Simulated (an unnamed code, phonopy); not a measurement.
## KBr: free energy at 0 K against volume, fitted and tested on a withheld row

System: KBr, 1 K and 1 Br in the cell, space group Fm-3m. From the study “How KBr (Fm-3m) expands on warming”.

Method: DFT LDA, scalar-relativistic, plane waves, PAW (unnamed code).

Computed values, one withheld:

```
volume (Å³/atom)  free energy at 0 K (meV/atom)
          32.343                           1.13
          32.831                           1.12
          33.551                              ?
          34.172                           5.31
          34.804                           9.14
```

Fit the rows given and predict the free energy at 0 K at volume = 33.551 Å³/atom.

**Law.** Energy against volume follows the Birch–Murnaghan form, which is a polynomial in the Eulerian strain: second order (which fixes B′ at 4), a parabola in t = (V/33.551)^(−2/3) − 1. In symbols, E = c0 + c1 t + c2 t², with free energy at 0 K in meV/atom.

**Fit.** Least squares on 4 rows gives c0 = 2.655, c1 = -166.515 and c2 = 4231.6.

```
volume (Å³/atom)          t  computed    fit  computed − fit
          32.343   0.024747      1.13  1.126           0.004
          32.831   0.014567      1.12  1.127          -0.007
          34.172  -0.012152      5.31  5.303           0.007
          34.804  -0.024147      9.14  9.143          -0.003
```

The slope vanishes at t = 0.01968, so the minimum lies at V = 33.551 × (1 + t)^(−3/2) = 32.58 Å³/atom. There B = V d²E/dV² = (4/9)(1 + t)² (d²E/dt²) / V = 19.2 GPa.

**Prediction.** At volume = 33.551 Å³/atom, t = 0, so the law predicts 2.655 meV/atom. The computed value is 2.66 meV/atom, within one unit of its last digit of the prediction. The row lies between fitted rows, so this is an interpolation.

Measured cost of this study's runs, whether or not they are used above (unnamed code, LDA, KBr, 2 atoms), all on 4 threads of Arm Neoverse V1, shared host:

| run | k-mesh | cutoff | q-mesh | runs | wall time |
| --- | --- | --- | --- | --- | --- |
| SCF | 6×6×6 | 420 eV | – | 1 | 0.92 s |
| cell relaxation | 6×6×6 | 420 eV | – | 2 | 1.2 to 2.2 s each |
| cell relaxation | 8×8×8 | 420 eV | – | 1 | 1.8 s |
| DFPT phonons and thermal expansion | 8×8×8 | 487.2 eV | 1×1×1 | 1 | 50 s |
| DFPT phonons and thermal expansion | 8×8×8 | 487.2 eV | 4×4×4 | 1 | 12 min |

[Logs are printed without paths, hosts, clocks, repeated set-up lines and the standing remarks that a program may print on its own settings, such as how far it seeks lower states.]

[Hosts, paths, dates, database ids (printed as entryN), source tags and the programs' standing remarks are cut or masked in the printed files.]

[A step with changed settings may run another functional than the one named; its input shows which.]
